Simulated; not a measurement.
# Y_Sn (−1) in a 72-atom cell of SnO2 (P4_2/mnm), part 2 of 2

Wanted: the geometry of Y_Sn at charge −1 in SnO2 (P4_2/mnm), and the states that it brings. We take a cell of 72 host atoms with 1 Sn taken out and 1 Y put in.

Plane-wave PAW DFT, r2SCAN; relaxation and single points of a defect supercell at fixed charge in a uniform background.

So far: Starting point; Geometry, r2SCAN.

**3. Single point on the relaxed structure**

Level of this step: plane-wave PAW DFT, r2SCAN; single point of a charged defect supercell on the structure relaxed with r2SCAN; PAW set soft_1.

Defect states can disperse in a cell of this size, so the energy is taken again at a 2×2×2 shifted mesh, on the relaxed structure. This run also reports how far each state near the gap is spread.

The sampling is now a 2×2×2 shifted mesh.

Input file qm1.point/input.yaml:

```yaml
crystal:
  checkpoint: "../qm1.relax.run"
  host: checkpoint
total_charge: -1
basis:
  ecutwfc: 500
  xc_grid: 2
hamiltonian:
  xc: r2scan
  pseudopotentials: { kind: paw, paw: { folder: soft_1 } }
kpoints:
  mp_grid: { grid: [2, 2, 2], shift: [0.5, 0.5, 0.5] }
scf:
  occupations: { method: fermi_dirac, width: 0.01 }
  max_iter: 80
output:
  forces: true
  eigenvalues: true
  charged_corrections:
    epsilon: [4.6, 4.6, 4.91]
    static_epsilon: [13.48, 13.48, 10.42]
    defect_position: [0.5, 0.5, 0.666667]
  eigenstates: { localisation: true }
  populations: true
  band_densities: [{ bands: [v1, v1] }, { bands: [c1, c1] }]
  write_density: true
  write_potential: true
  volumetric_format: npy
checkpoint:
  read: "../qm1.relax.run"
  write: "../qm1.point.run"
  compress: false
  write_wavefunctions: false
  write_every: 100000
```

Command:

```sh
> dft run input.yaml --threads 4 --pin off --max-ram 15073MiB --backend cpu --events-out ev --progress --plain --runs-dir out
```

Numbers of over 12 decimals in the logs are rounded to 6 here.

Log:

```text
[...]
crystal.checkpoint: the structure is that of <dir>, a `relax` run, at its step 4: its result, under r2scan at a charge of -1 e; 72 atoms read, 0 with a starting moment; crystal.structure_sha256 for this input is
[...]
Crystal: 72 atoms, lattice volume = 869.415 Å³
Basis set: ecut = 500 eV, 22119 PW (Γ), exchange–correlation on 144×144×144 points (8 copies of the dense FFT grid, shifted against one another)
Bands: 383, of which v1, the nominal top of the filled ones, is band 311 counted from 1 (310 counted from 0)
Symmetry: 1 space group operations
[...]
k-points: 4 of 8 (time reversal used)
[...]
Stability of the state it starts from, as read at its close in the unpolarized treatment: not read negative (Ritz values of 1 − χ₀K, real part plus size of imaginary part, from 1.0 to 1.3, by its mixing steps under no symmetry)
[...]
SCF iter   5: F=-170045.273978 eV  HF=-170045.273978 eV  |F-HF|=1.64e-8  |Δ(HF+E_count)|=   5.09e-8  Δρ=2.70e-6  dr2=4.61e-8  dr2_τ=6.01e-9  ethr=1.61e-11  ⟨swp⟩=13.2  Hψ=10802  notcnv=0
SCF 1 converged in 5 iterations: F = -170045.273978 eV  dr2 = 4.61e-8
[...]
SCF converged after 5 iterations
Free energy (F): -170045.273978 eV
[...]
Internal energy: -170045.273978 eV  (E = F + TS)
E sigma→0 (E₀):  -170045.273978 eV
Fermi energy:    10.387491 eV
[...]
--- Forces (eV/Å), atoms counted from 1 ---
  atom   1  Sn    -0.00006559    -0.00144887     0.00028776
  atom   2  Sn    -0.00066853    -0.00016149     0.00587879
  [... 15 atoms left out ...]
  atom  18  O     -0.00611950    -0.00509630     0.00108969
  [... 9 atoms left out ...]
  atom  28  O     -0.00012113    -0.00039905     0.00414544
  [... 5 atoms left out ...]
  atom  34  O      0.00152695    -0.00005491    -0.00485613
  [... 1 atom left out ...]
  atom  36  O     -0.00391154    -0.00007468     0.00155877
  [... 8 atoms left out ...]
  atom  45  O     -0.00193438     0.00044254     0.00465309
  [... 5 atoms left out ...]
  atom  51  O      0.00020830     0.00001466    -0.00465647
  [... 4 atoms left out ...]
  atom  56  Sn    -0.00034624    -0.00165505     0.01647681
  [... 5 atoms left out ...]
  atom  62  Sn     0.00013969    -0.00024607    -0.01646002
  [... 5 atoms left out ...]
  atom  68  Y     -0.00082326     0.00012235    -0.00085569
  [... 2 atoms left out ...]
  atom  71  O      0.00608580     0.00558163    -0.00104957
  [... 1 atom left out ...]
  max |Σ_I F_I| component: 1.98e-3 eV/Å
[...]
F Makov-Payne    = n/a  (the rows are of the electrons' constant alone; dft place-levels tells what screens the charge)
[...]
--- Band table (eV) ---
[...]
[... further k-points left out ...]
--- Löwdin populations: 72 sites ---
  site symbol       q [e]
     0     Sn     12.1509
     1     Sn     12.1479
  [... 15 atoms left out ...]
    17      O      6.8400
  [... 9 atoms left out ...]
    27      O      6.8526
  [... 5 atoms left out ...]
    33      O      6.8526
  [... 1 atom left out ...]
    35      O      6.8675
  [... 8 atoms left out ...]
    44      O      6.8526
  [... 5 atoms left out ...]
    50      O      6.8526
  [... 4 atoms left out ...]
    55     Sn     12.1415
  [... 5 atoms left out ...]
    61     Sn     12.1415
  [... 5 atoms left out ...]
    67      Y      9.7740
  [... 2 atoms left out ...]
    70      O      6.8400
  [... 1 atom left out ...]
  spilling = 0.005065 (of n_electrons = 622.000000)
--- Band densities, each state counted as filled ---
  window                                       electrons  max residual (eV)  cut levels
  bands: [v1, v1]                               2.000000             1.1e-9           0
  bands: [c1, c1]                               2.000000             2.6e-4           0
```

Wall time 3.2 min (4 threads of Arm Neoverse V1, shared host); peak memory 7.2 GiB.

In the SCF lines HF is the Harris–Foulkes energy and dr2 the Hartree energy of the density residual, in eV; the loop may stop once dr2 is under the threshold and the program's other checks hold. Hψ counts applications of the Hamiltonian.

Under r2SCAN at a 2×2×2 shifted mesh the largest force component on this structure is 0.02 eV/Å.

From eigenstates.tsv, first k-point; energies on the run's zero. The participation number counts the atoms that a state is spread over, of 72; bands count from 0.

```csv
spin,band,energy (eV),occupation,participation,largest share on,share
both,305,8.409,2.00,29.6,O28,0.05
both,306,8.424,2.00,29.2,O28,0.07
both,307,8.475,2.00,26.2,O18,0.10
both,308,8.500,2.00,26.5,O45,0.07
both,309,8.559,2.00,17.3,O28,0.11
both,310,8.819,2.00,40.5,O28,0.05
both,311,11.954,0.00,68.2,Sn1,0.02
both,312,13.370,0.00,46.5,Sn32,0.04
both,313,13.567,0.00,50.0,Sn13,0.04
both,314,13.672,0.00,60.2,Sn7,0.03
both,315,14.108,0.00,57.1,Sn25,0.03
```

Under r2SCAN at the first k-point of a 2×2×2 shifted mesh, the highest filled state is spread over 41 of 72 atoms, and the lowest empty one, 3.14 eV above it, is spread over 68 of 72 atoms.

Valence electrons by atom (Löwdin), nearest atoms first, with the excess over far atoms of the same element, which can also hold differences between inequivalent host sites (the log counts sites from 0):

```csv
atom,distance from the centre (Å),electrons,excess
Y68,0.01,9.774,-
O71,2.18,6.840,-0.031
O18,2.18,6.840,-0.031
O34,2.21,6.853,-0.018
O28,2.21,6.853,-0.018
O51,2.21,6.853,-0.018
O45,2.22,6.853,-0.018
Sn56,3.21,12.142,-0.008
```

Smooth density of the highest filled band in the ab plane at fractional z = 0.667, through the centre, with atoms of Sn and O and Y within 0.45 Å of it.

Ten steps, logarithmic in the rise over the least value, from '_' (0.00 Å⁻³) to '@' (0.11 Å⁻³), each cell a mean:
```
______________......______________________......______
____________..::====::__________________..--==--..____
____________..==####--..________________::++##**::..__
____________..--**####++::______________::==**####==..
__________________**##++::______......______::****--..
____..::..______..--==--..__..::--==--..____..----::__
__::--++==..______....______..--**%%**..______________
__::++%%##==--..____________..==##@@%%**==::__________
__::==++%%%%++::______________::==**@@%%++::__________
______..****==..__________________==##**==::__________
______..::::::____________________..----::..__________
______________________________________________________
____________........______________________......______
____________::--++==::__________________..--==--______
__________..--**%%##::..______________..--**%%++::..__
__________..--**@@@@%%++::______________--**##%%##==..
____________..----@@@@**--______________....--##**--..
____......______--****==::____..::::..______::----::..
__..--++==..____..::::::..__..--++**--________....____
__::++%%**--..______________..==##%%++--..____________
__::==**####==..____________..::==**%%**--..__________
______::****--..________________..==**++::____________
______..::::..____________________::--::..____________
______________________________________________________
```
Columns run along a (9.5 Å), rows up along b (9.5 Å). Atoms in or near the plane, at fractional coordinates: Sn at (0.00, 0.00), O at (0.15, 0.15), O at (0.34, 0.34), Sn at (0.00, 0.50), O at (0.15, 0.65), O at (0.35, 0.85), Sn at (0.50, 0.00), O at (0.65, 0.15), O at (0.85, 0.35), Y at (0.50, 0.50), O at (0.66, 0.66), O at (0.85, 0.85).

Smooth density of the lowest empty band in the ab plane at fractional z = 0.667, through the centre, with atoms of Sn and O and Y within 0.45 Å of it.

Ten even steps from '_' (-0.004 Å⁻³) to '@' (0.058 Å⁻³), each cell a mean:
```
__......____________......____......____________....__
........______________..............______________....
........________::--::............________..::--..__..
______________..--**--..____..____________..--++::____
________________..--..______________________......____
______________________________________________________
______......______________________::==::______________
____..--**--..__________________..--@@++..____________
..__..--++::..__________________..::::::__________....
............______________________..____________......
........______________________________________........
____....______________________________________......__
__........____________________________________......__
........________________________________________......
........________......____________________..::::..__..
....__________::**==..____________________..++++::____
______________..****..____________________..----..____
________________....__________________________________
________..________________________....________________
____..::--..____________________..==++..______________
..__..==++::__________........__..==++::________......
....__..::..________..................________........
......______________..............____________........
____....__________........____......__________......__
```
Columns run along a (9.5 Å), rows up along b (9.5 Å). Atoms in or near the plane, at fractional coordinates: Sn at (0.00, 0.00), O at (0.15, 0.15), O at (0.34, 0.34), Sn at (0.00, 0.50), O at (0.15, 0.65), O at (0.35, 0.85), Sn at (0.50, 0.00), O at (0.65, 0.15), O at (0.85, 0.35), Y at (0.50, 0.50), O at (0.66, 0.66), O at (0.85, 0.85).

Electrostatic potential energy in the ab plane at fractional z = 0.667, through the centre, with atoms of Sn and O and Y within 0.45 Å of it. With pseudopotentials it is smooth inside the atoms' cores, unlike the true potential.

Ten even steps from '0' (-33 eV) to '9' (16 eV), each cell a mean:
```
953799999973597358999998537
335899999876332478999987743
678999994126766789999721377
999999971005999999999500279
999999984137999999998732599
999999888899999999988888999
999757889999999984368999999
997202799999999951028999999
886101799998888851038999988
457536999987544686689999864
534799999984000268999998634
963799999972000058999998539
953799999973000058999998537
335899999886311478999987742
678999984248767789999621477
999999961027999999999400389
999999972138999999998622699
999999888789999999988888999
999767889999999985588999999
996102899999999840048999999
885002799999888830049999988
456436999987544664589999864
534799999984354368999998634
973799999973699448999998539
```
Columns run along a (9.5 Å; values clipped at the 3rd and 97th percentile), rows up along b (9.5 Å). Atoms in or near the plane, at fractional coordinates: Sn at (0.00, 0.00), O at (0.15, 0.15), O at (0.34, 0.34), Sn at (0.00, 0.50), O at (0.15, 0.65), O at (0.35, 0.85), Sn at (0.50, 0.00), O at (0.65, 0.15), O at (0.85, 0.35), Y at (0.50, 0.50), O at (0.66, 0.66), O at (0.85, 0.85).

From the caveats of place-levels on the r2SCAN run of this state at a 2×2×2 shifted mesh, each cut to its opening words:

- charge −1: it parts from the run at its places by a charge that spreads by about 4.3 Å along one vector (1.7 Å or more is wide), by its potential at epsilon [4.6, 4.6, [...]

**4. Results**

* charge: −1
* total moment: none, the run has no spin polarisation
* energy gained in the first finished relaxation of this state as set up: 3.55 eV, from the randomly displaced start
* largest displacement from the ideal sites: 0.15 Å
* neighbours of Y68: O 2.18, O 2.18, O 2.21, O 2.21, O 2.21, O 2.21 Å
* move of Y68 off its site: 0.00 Å
* highest filled state at the first k-point: spread over 41 of 72 atoms
* lowest empty state at the first k-point: 3.14 eV above it, spread over 68 of 72 atoms

At charge −1 the cell relaxes by 3.55 eV from its start (a figure that depends in part on that start) in its first finished relaxation; after the last one (r2SCAN) atoms stand up to 0.15 Å from the ideal sites; at the first k-point the highest filled state is spread over 41 of 72 atoms and the lowest empty one lies 3.14 eV above it. place-levels (r2SCAN) holds charge −1 at 0 μB, and puts (0/−1) at 0.04 eV above the valence top, with a gap of 1.80 eV. The energy fell by 3.551 eV from the randomly displaced start; against the sites as typed, O51 ends farthest off, by 0.15 Å, once the mean shift is taken out. Against a neutral run at the same places, place-levels reads the difference in charge as wide (4.31 Å where it is widest against the cell, wide from 1.66 Å); the carrier so read can be that of either run. What this leaves open: r2SCAN makes the gap too small and tends to spread out bound carriers; spin–orbit coupling, which can matter with heavy atoms, is left out.

[Logs are printed without paths, hosts, clocks, repeated set-up lines and the standing remarks that a program may print on its own settings, such as how far it seeks lower states.]

[Hosts, paths, dates, database ids (printed as entryN), source tags and the programs' standing remarks are cut or masked in the printed files.]

[A defect's name tells the site on which it was built; relaxed atoms can leave that site.]

[For some hosts the program warned that the k-mesh of the response run may be too coarse for force constants and the static dielectric constant; such warnings are not shown here.]
